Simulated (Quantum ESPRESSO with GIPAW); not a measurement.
# BPO4: from the crystal structure to its NMR spectrum

Aim: the magnetic shielding of every site in BPO4.

Calculated with Quantum ESPRESSO with GIPAW 8.0dev (patched build); DFT, PBEsol, plane-wave PAW (pslibrary 1.0.0 recipes), scalar-relativistic, GIPAW; a patched development version of the program.

**1. The starting structure**

Symmetry: I-4, No. 82, tetragonal system. Conventional cell: a = 4.332 Å, b = 4.332 Å, c = 6.640 Å, α = 90.00°, β = 90.00°, γ = 90.00°. P has 4 O at 1.54 Å nearest. O has 1 B at 1.46 Å and 1 P at 1.54 Å nearest. Nearest to B lie 4 O at 1.46 Å. Farther neighbours and most contacts between anions are not listed.

The cell is an entry of the Crystallography Open Database; it need not be the form that is stable at ambient conditions.

This structure had its atoms relaxed beforehand (DFT, PBEsol, plane-wave PAW (pslibrary 1.0.0 recipes), Quantum ESPRESSO with GIPAW), starting from the database entry, since shieldings follow bond lengths closely.

**2. Ground state**

First the ground state. The response equations take the occupied wavefunctions as exact, so conv_thr is set much tighter than for an energy. No empty states are asked for: the response is solved without them. The mesh has a spacing of 0.35 Å⁻¹ at most. The PAW files were made with ld1.x from the pslibrary 1.0.0 recipes, with GIPAW reconstruction switched on.

scf.in

```
&control
  calculation = 'scf'
  prefix = 'x'
  outdir = './tmp/'
  pseudo_dir = './'
/
&system
  ibrav = 0
  nat = 6
  ntyp = 3
  ecutwfc = 55
  ecutrho = 330
  nbnd = 16
/
&electrons
  conv_thr = 1.0d-10
  mixing_beta = 0.7
  electron_maxstep = 100
/
ATOMIC_SPECIES
  P 30.974 P.pbesol-n-kjpaw_psl.1.0.0-gipaw.UPF
  O 15.999 O.pbesol-n-kjpaw_psl.1.0.0-gipaw.UPF
  B 10.810 B.pbesol-n-kjpaw_psl.1.0.0-gipaw.UPF
CELL_PARAMETERS angstrom
  -2.16600000 2.16600000 3.32000000
  2.16600000 -2.16600000 3.32000000
  2.16600000 2.16600000 -3.32000000
ATOMIC_POSITIONS crystal
  P -0.00000000 -0.00000000 -0.00000000
  O 0.01805648 0.61316868 0.88547300
  O 0.86741652 0.98194352 0.59511220
  O 0.72769568 0.13258348 0.11452700
  O 0.38683132 0.27230432 0.40488780
  B 0.75000000 0.25000000 0.50000000
K_POINTS automatic
  6 6 6 0 0 0
```

Run with:

```console
> mpirun -np 4 pw.x -nk 4 -in scf.in > scf.out
```

Output:

```text
using ibrav=0 with symmetry is DISCOURAGED, use correct ibrav instead

     bravais-lattice index     =            0
     lattice parameter (alat)  =       8.5364  a.u.
     unit-cell volume          =     420.4473 (a.u.)^3
     number of atoms/cell      =            6
     number of atomic types    =            3
     number of electrons       =        32.00
     number of Kohn-Sham states=           16
     kinetic-energy cutoff     =      55.0000  Ry
     charge density cutoff     =     330.0000  Ry
     scf convergence threshold =      1.0E-10
     mixing beta               =       0.7000
     number of iterations used =            8  plain     mixing
     Exchange-correlation= SLA-PW-PSX-PSC
                           (   1   4  10   8   0   0   0)
[...]
P                 5.00    30.97400     P ( 1.00)
     O                 6.00    15.99900     O ( 1.00)
     B                 3.00    10.81000     B ( 1.00)

      4 Sym. Ops. (no inversion) found
[...]
number of k points=    36
[...]
Dense  grid:    42585 G-vectors     FFT dimensions: (  50,  50,  50)

     Smooth grid:    23181 G-vectors     FFT dimensions: (  45,  45,  45)

     Check: negative core charge=   -0.000004

     Initial potential from superposition of free atoms

     starting charge      31.9996, renormalised to      32.0000
     Starting wfcs are   24 randomized atomic wfcs

     Self-consistent Calculation

     iteration #  1     ecut=    55.00 Ry     beta= 0.70
     Davidson diagonalization with overlap
     ethr =  1.00E-02,  avg # of iterations =  2.0

     total energy              =    -229.48173468 Ry
     estimated scf accuracy    <       1.55177773 Ry

     iteration #  2     ecut=    55.00 Ry     beta= 0.70
     Davidson diagonalization with overlap
     ethr =  4.85E-03,  avg # of iterations =  6.3

     total energy              =    -230.51177580 Ry
     estimated scf accuracy    <       0.61257342 Ry

     iteration #  3     ecut=    55.00 Ry     beta= 0.70
     Davidson diagonalization with overlap
     ethr =  1.91E-03,  avg # of iterations =  2.7

     total energy              =    -230.50680434 Ry
     estimated scf accuracy    <       0.19508713 Ry

[...]
total energy              =    -230.65918979 Ry
[...]
iteration # 28     ecut=    55.00 Ry     beta= 0.70
     Davidson diagonalization with overlap
     ethr =  3.04E-11,  avg # of iterations =  7.7

     total energy              =    -230.65918981 Ry
     estimated scf accuracy    <          6.5E-10 Ry

     iteration # 29     ecut=    55.00 Ry     beta= 0.70
     Davidson diagonalization with overlap
     ethr =  2.02E-12,  avg # of iterations =  6.7

     End of self-consistent calculation
     [one-electron energies left out]

!    total energy              =    -230.65918981 Ry
     total all-electron energy =     -1333.062592 Ry
     estimated scf accuracy    <          1.9E-11 Ry

     The total energy is the sum of the following terms:
     one-electron contribution =     -64.18781142 Ry
     hartree contribution      =      50.42347202 Ry
     xc contribution           =     -37.33768395 Ry
     ewald contribution        =     -97.07825211 Ry
     one-center paw contrib.   =     -82.47891435 Ry

     convergence has been achieved in  29 iterations
[...]
JOB DONE.
```

Elapsed: 62 s, on 4 MPI ranks of Arm Neoverse V1, shared host; peak memory 0.6 GiB; 4.1 min of CPU time.

It converged in 29 cycles to an estimated accuracy of 2e-11 Ry, on 36 irreducible k-points.

**3. GIPAW: job nmr**

A uniform field breaks periodicity, so gipaw.x applies it as a wave of small q and takes the limit. It solves for the first-order states, builds the induced current and gets the field at each nucleus by Biot–Savart; the PAW spheres add what the smooth waves miss near the nuclei. pawproj makes the reconstruction use the PAW data sets' own projectors.

nmr.in

```
&inputgipaw
  job = 'nmr'
  prefix = 'x'
  tmp_dir = './tmp/'
  restart_mode = 'from_scratch'
  verbosity = 'low'
  q_gipaw = 0.01
  spline_ps = .true.
  conv_threshold = 1.0d-11
  use_nmr_macroscopic_shape = .false.
  pawproj(1) = .true.
  pawproj(2) = .true.
  pawproj(3) = .true.
/
```

Run with:

```console
> mpirun -np 4 gipaw.x -in nmr.in > nmr.out
```

Output:

```text
[banner, memory and clock lines left out]
[a note of our patched build left out]

     Parallelizing q-star over 1 images

     IMPORTANT: XC functional enforced from input :
     Exchange-correlation= PBESOL
                           (   1   4  10   8   0   0   0)
     Any further DFT definition will be discarded
     Please, verify this is what you really want

     Check: negative core charge=   -0.000004
[...]
alpha_pv=     42.2384 eV

     spline_ps is .false., expect some extrapolation errors

     q-space interpolation up to    66.00 Rydberg

     GIPAW job: nmr
     NMR macroscopic correction: no
[...]
Computing the magnetic susceptibility     isolve=0    ethr=  0.1000E-10
     Starting from scratch
     k-point #    1 of    36      pool #  1    cpu time:       0.9
[...]
End of magnetic susceptibility calculation

     f-sum rule (1st term):
           -30.2363          0.0007          0.0000
            -0.0007        -30.2363         -0.0000
             0.0000          0.0000        -30.2331

     f-sum rule (2nd term):
            -0.7253         -0.0007          0.0000
             0.0007         -0.7253          0.0000
             0.0000         -0.0000         -0.7285

     f-sum rule (should be   -30.9600):
           -30.9616         -0.0000          0.0000
             0.0000        -30.9616         -0.0000
             0.0000          0.0000        -30.9616

[... susceptibilities left out ...]
     Contributions to the NMR chemical shifts: -------------------------------

     Macroscopic shape contribution in ppm:                    0.00
             0.0000          0.0000          0.0000
             0.0000          0.0000          0.0000
             0.0000          0.0000          0.0000

     Core contribution in ppm:

     Atom  1  P   pos: (  0.000000  0.000000  0.000000)  core sigma:         907.87
     Atom  2  O   pos: (  0.709934  0.139227 -0.186862)  core sigma:         270.50
     Atom  3  O   pos: (  0.340269  0.230439  0.921823)  core sigma:         270.50
     Atom  4  O   pos: ( -0.230439  0.340269  0.548099)  core sigma:         270.50
     Atom  5  O   pos: (  0.139227  0.249057  0.186862)  core sigma:         270.50
     Atom  6  B   pos: (  0.000000  0.479496  0.367481)  core sigma:         164.77

     Bare contribution in ppm:

     Atom  1  P   pos: (  0.000000  0.000000  0.000000)  bare sigma:         -41.34
[...]
Atom  2  O   pos: (  0.709934  0.139227 -0.186862)  bare sigma:          43.84
[...]
Atom  3  O   pos: (  0.340269  0.230439  0.921823)  bare sigma:          43.84
[...]
Atom  4  O   pos: ( -0.230439  0.340269  0.548099)  bare sigma:          43.84
[...]
Atom  5  O   pos: (  0.139227  0.249057  0.186862)  bare sigma:          43.84
[...]
Atom  6  B   pos: (  0.000000  0.479496  0.367481)  bare sigma:         -45.08
[...]
Diamagnetic contribution in ppm:

     Atom  1  P   pos: (  0.000000  0.000000  0.000000)  dia sigma:          -1.98
[...]
Atom  2  O   pos: (  0.709934  0.139227 -0.186862)  dia sigma:          18.30
[...]
Atom  3  O   pos: (  0.340269  0.230439  0.921823)  dia sigma:          18.30
[...]
Atom  4  O   pos: ( -0.230439  0.340269  0.548099)  dia sigma:          18.30
[...]
Atom  5  O   pos: (  0.139227  0.249057  0.186862)  dia sigma:          18.30
[...]
Atom  6  B   pos: (  0.000000  0.479496  0.367481)  dia sigma:           2.89
[...]
Paramagnetic contribution in ppm:

     Atom  1  P   pos: (  0.000000  0.000000  0.000000)  para sigma:        -580.85
[...]
Atom  2  O   pos: (  0.709934  0.139227 -0.186862)  para sigma:          32.35
[...]
Atom  3  O   pos: (  0.340269  0.230439  0.921823)  para sigma:          32.35
[...]
Atom  4  O   pos: ( -0.230439  0.340269  0.548099)  para sigma:          32.35
[...]
Atom  5  O   pos: (  0.139227  0.249057  0.186862)  para sigma:          32.35
[...]
Atom  6  B   pos: (  0.000000  0.479496  0.367481)  para sigma:         -29.34
[...]
Paramagnetic US occ-occ contribution in ppm:

     Atom  1  P   pos: (  0.000000  0.000000  0.000000)  para_oo sigma:          -4.71
[...]
Atom  2  O   pos: (  0.709934  0.139227 -0.186862)  para_oo sigma:          -3.00
[...]
Atom  3  O   pos: (  0.340269  0.230439  0.921823)  para_oo sigma:          -3.00
[...]
Atom  4  O   pos: ( -0.230439  0.340269  0.548099)  para_oo sigma:          -3.00
[...]
Atom  5  O   pos: (  0.139227  0.249057  0.186862)  para_oo sigma:          -3.00
[...]
Atom  6  B   pos: (  0.000000  0.479496  0.367481)  para_oo sigma:          -0.13
[...]
Paramagnetic US L_R Q_R contribution in ppm:

     Atom  1  P   pos: (  0.000000  0.000000  0.000000)  para_lq sigma:          24.51
[...]
Atom  2  O   pos: (  0.709934  0.139227 -0.186862)  para_lq sigma:        -202.36
[...]
Atom  3  O   pos: (  0.340269  0.230439  0.921823)  para_lq sigma:        -202.36
[...]
Atom  4  O   pos: ( -0.230439  0.340269  0.548099)  para_lq sigma:        -202.36
[...]
Atom  5  O   pos: (  0.139227  0.249057  0.186862)  para_lq sigma:        -202.36
[...]
Atom  6  B   pos: (  0.000000  0.479496  0.367481)  para_lq sigma:          -3.28
[...]
Total NMR chemical shifts in ppm: ---------------------------------------
     (adopting the Simpson convention for anisotropy and asymmetry)-----------

     Atom  1  P   pos: (  0.000000  0.000000  0.000000)  Total sigma:         303.50
           298.7183        -40.7458          0.0000
            40.7458        298.7183          0.0000
             0.0000          0.0000        313.0782

     P       1    anisotropy:     14.36    eta:    0.0000
[...]
Atom  2  O   pos: (  0.709934  0.139227 -0.186862)  Total sigma:         159.64
           178.4794        -14.2932         30.2039
           -17.7095        138.1059        -17.6233
            23.3101        -16.4581        162.3338

     O       2    anisotropy:     69.79    eta:    0.3100
[...]
Atom  3  O   pos: (  0.340269  0.230439  0.921823)  Total sigma:         159.64
[... its tensor is left out ...]
     Atom  4  O   pos: ( -0.230439  0.340269  0.548099)  Total sigma:         159.64
[... its tensor is left out ...]
     Atom  5  O   pos: (  0.139227  0.249057  0.186862)  Total sigma:         159.64
[... its tensor is left out ...]
     Atom  6  B   pos: (  0.000000  0.479496  0.367481)  Total sigma:          89.83
            88.7335          4.6399         -0.0000
            -4.6399         88.7335          0.0000
            -0.0000          0.0000         92.0212

     B       6    anisotropy:      3.29    eta:    0.0000
[...]
```

The job ended after 6.5 min (4 MPI ranks; peak memory 0.34 GiB).

The f-sum rule is met to 0.0016 of 31.0 (0.005 %). Converged shieldings require that this miss be small, but a small miss does not prove them.

From the symmetric part of each tensor, with principal values σ11 ≤ σ22 ≤ σ33: σ_iso is their mean, the span is σ33 − σ11 and the skew 3(σ_iso − σ22)/span. (gipaw.x prints an anisotropy in another convention.)

```csv
site,atom no.,atoms in cell,σ_iso (ppm),span (ppm),skew
P,1,1,303.5,14.4,1.00
O,2,4,159.6,77.0,0.63
B,6,1,89.8,3.3,1.00
```

The macroscopic shape term is switched off. For a spherical sample the valence susceptibility of this run would add about 9 ppm to every site, a rough estimate, since the susceptibility converges slowly and lacks part of the PAW terms. Differences within the crystal don't depend on it, but shieldings of different compounds can't be compared to better than a few ppm without it.

An axis of order three or more runs through P and B, so two principal values coincide and the skew is ±1. In this run the largest span is that of O (site symmetry 1), with principal values 129.2, 143.6 and 206.2 ppm.

11B and 17O also have a quadrupolar coupling here. It is not given: on PAW files the efg job of this gipaw.x leaves out the augmentation charge of neighbouring atoms and can miss by tens of per cent.

**4. NMR parameters by site**

Spectra are read against a reference compound, and shifts rise as shieldings fall. A slope other than one corrects for the functional's tendency to overstate or understate differences of shielding.

Reference lines, from the same functional and files: 31P: δ = (270.1 − σ) / 1.158, zero at H3PO4 85%, fitted to 4 measured values, from AlPO4, CsH2PO4, Li3PO4 and NH4H2PO4, with a scatter of 0.89 ppm r.m.s. (this compound left out), on σ without the shape term; 11B: δ = (95.8 − σ), zero at BF3.Et2O, fitted to 4 measured values, from BN, Ca(BH4)2 and LiBH4, with a scatter of 2.2 ppm r.m.s., with σ taken with the shape term of a sphere (8.7 ppm here). Kinds of site that fitted badly were split off after the misses were seen, so the scatter is that of the points kept.

Covalently bonded atoms count as neighbours within 1.18 times the sum of their radii. Otherwise a cation's neighbours lie within 1.2 times its shortest bond (1.3 for large cations, each anion's radius taken off where they differ), and an anion's are the cations that count it.

```csv
site,atom no.,atoms in cell,surroundings,bonds (Å),δ_iso (ppm)
P,1,1,"PO4, Q4(4B)",1.541,-28.8
O,2,4,"bridging B-O-P, 130°",1.46 to 1.54,-
B,6,1,BO4,1.465,-2.8
```

Simulated spectrum, 31P MAS at 10 kHz, 23.5 T (405.4 MHz), lines broadened by 1.2 ppm; rigid lattice, with dipolar and J couplings left out: a single narrow line at -28.8 ppm.

**5. What the settings change**

Each row names what was changed: another mesh tests the sampling of the zone; another functional shows how far the paramagnetic term hangs on the exchange-correlation form; another cutoff tests the basis.

Changes of σ_iso (ppm) against the run above (PBEsol, cutoffs 55 and 330 Ry, mesh 6×6×6, 30 min). Times are CPU times of pw.x and gipaw.x together, on 4 MPI ranks of Arm Neoverse V1, shared host; on a shared host they are rough. A run is marked as doubtful where the f-sum miss passes 0.015 electrons, or that much for each three atoms in larger cells (with Tl, Pb, Hg, Bi or Sn a third of that, or a mesh spacing over 0.26 Å⁻¹), or where the susceptibility is unphysically large.

```csv
run,CPU time,f-sum miss,P,O,B
mesh 7×7×7,46 min,0.0017,+0.0,+0.0,+0.0
LDA,30 min,0.0015,-16.2,-7.4,-2.5
cutoffs 40 and 330 Ry (marked),16 min,0.032,+0.1,-0.2,-0.1
mesh 4×4×4 (coarse on purpose),13 min,0.0026,-0.0,-0.2,-0.0
Wu-Cohen,29 min,0.0016,-2.7,-0.1,-0.0
```

The largest move is -16.2 ppm, on P, from LDA.

**6. A run with a fault**

For contrast, the same job on a spoilt input.

scf.in: that of step 2 with these lines changed.

```diff
@@ -10,4 +10,4 @@
   ntyp = 3
-  ecutwfc = 55
-  ecutrho = 330
+  ecutwfc = 35
+  ecutrho = 70
   nbnd = 16
```

Run with:

```console
> mpirun -np 4 pw.x -nk 4 -in scf.in > scf.out
```

This SCF reached its threshold; then the response:

nmr.in is that of step 3.

Run with:

```console
> mpirun -np 4 gipaw.x -in nmr.in > nmr.out
```

Output:

```text
[banner, memory and clock lines left out]
[a note of our patched build left out]

     Parallelizing q-star over 1 images

     IMPORTANT: XC functional enforced from input :
     Exchange-correlation= PBESOL
                           (   1   4  10   8   0   0   0)
     Any further DFT definition will be discarded
     Please, verify this is what you really want

     Check: negative core charge=   -0.001113

     negative rho (up, down):  8.498E-03 0.000E+00
[...]
alpha_pv=     42.3358 eV

     spline_ps is .false., expect some extrapolation errors

     q-space interpolation up to    42.00 Rydberg

     GIPAW job: nmr
     NMR macroscopic correction: no
[...]
Computing the magnetic susceptibility     isolve=0    ethr=  0.1000E-10
     Starting from scratch
     k-point #    1 of    36      pool #  1    cpu time:       0.6
[...]
End of magnetic susceptibility calculation

     f-sum rule (1st term):
           -30.1830          0.0009          0.0000
            -0.0009        -30.1830         -0.0000
[...]
Atom  5  O   pos: (  0.139227  0.249057  0.186862)  para_lq sigma:        -187.63
[...]
Atom  6  B   pos: (  0.000000  0.479496  0.367481)  para_lq sigma:          -2.99
[...]
Total NMR chemical shifts in ppm: ---------------------------------------
     (adopting the Simpson convention for anisotropy and asymmetry)-----------

     Atom  1  P   pos: (  0.000000  0.000000  0.000000)  Total sigma:         302.27
[...]
P       1    anisotropy:     14.71    eta:    0.0000
[...]
Atom  2  O   pos: (  0.709934  0.139227 -0.186862)  Total sigma:         164.34
[...]
O       2    anisotropy:     67.02    eta:    0.3312
[...]
Atom  3  O   pos: (  0.340269  0.230439  0.921823)  Total sigma:         164.34
[...]
Atom  4  O   pos: ( -0.230439  0.340269  0.548099)  Total sigma:         164.34
[...]
Atom  5  O   pos: (  0.139227  0.249057  0.186862)  Total sigma:         164.34
[...]
Atom  6  B   pos: (  0.000000  0.479496  0.367481)  Total sigma:          96.10
[...]
B       6    anisotropy:      3.26    eta:    0.0000
[...]
```

It took 1.7 min on 4 MPI ranks; peak memory 0.23 GiB.

The run ends without an error, but the fault (a lowered wave cutoff with a density cutoff of only 2 times it) moves σ_iso of B by +6.3 ppm (both without the shape term); the f-sum rule is missed by 0.12 electrons. Its numbers are not to be used. The smooth density needs four times the wave cutoff, and augmentation charges more.

**7. Summary of results**

```json
{
  "31P shift": "-28.8 ppm",
  "11B shift": "-2.8 ppm",
  "17O shielding without shape term": "159.6 ppm"
}
```

What this shows: 31P has one site (PO4, Q4(4B)), with isotropic shift -28.8 ppm. 11B has one site (BO4), with isotropic shift -2.8 ppm. Going to mesh 7×7×7 changes no isotropic shielding by more than 0.002 ppm, so the main run is converged in that respect. A higher cutoff was not carried through on these files. The cheaper run with mesh 4×4×4 takes about 45 % of the time and is off by 0.039 ppm on P, and by 0.2 ppm at most. The largest change with the functional is 16.2 ppm in absolute shielding; part of that drops out once each functional has its own reference line. This build of gipaw.x prints that it is not audited and that its numbers are no references by themselves. It also reports spline_ps as false although the input sets it; why was not traced. pw.x warned of eigenvalues not converged in some cycles of 2 ground-state runs, which then met the threshold.

[Banner, clock, file and message-heading lines were taken out of the pw.x and gipaw.x logs.]

[Logs are printed without paths, hosts, clocks, repeated set-up lines and the standing remarks that a program may print on its own settings, such as how far it seeks lower states.]

[Hosts, paths, dates, database ids (printed as entryN), source tags and the programs' standing remarks are cut or masked in the printed files.]

[Where no reference line passes its bar on scatter, no shift is given, so a measured shift of this compound may stand uncompared.]
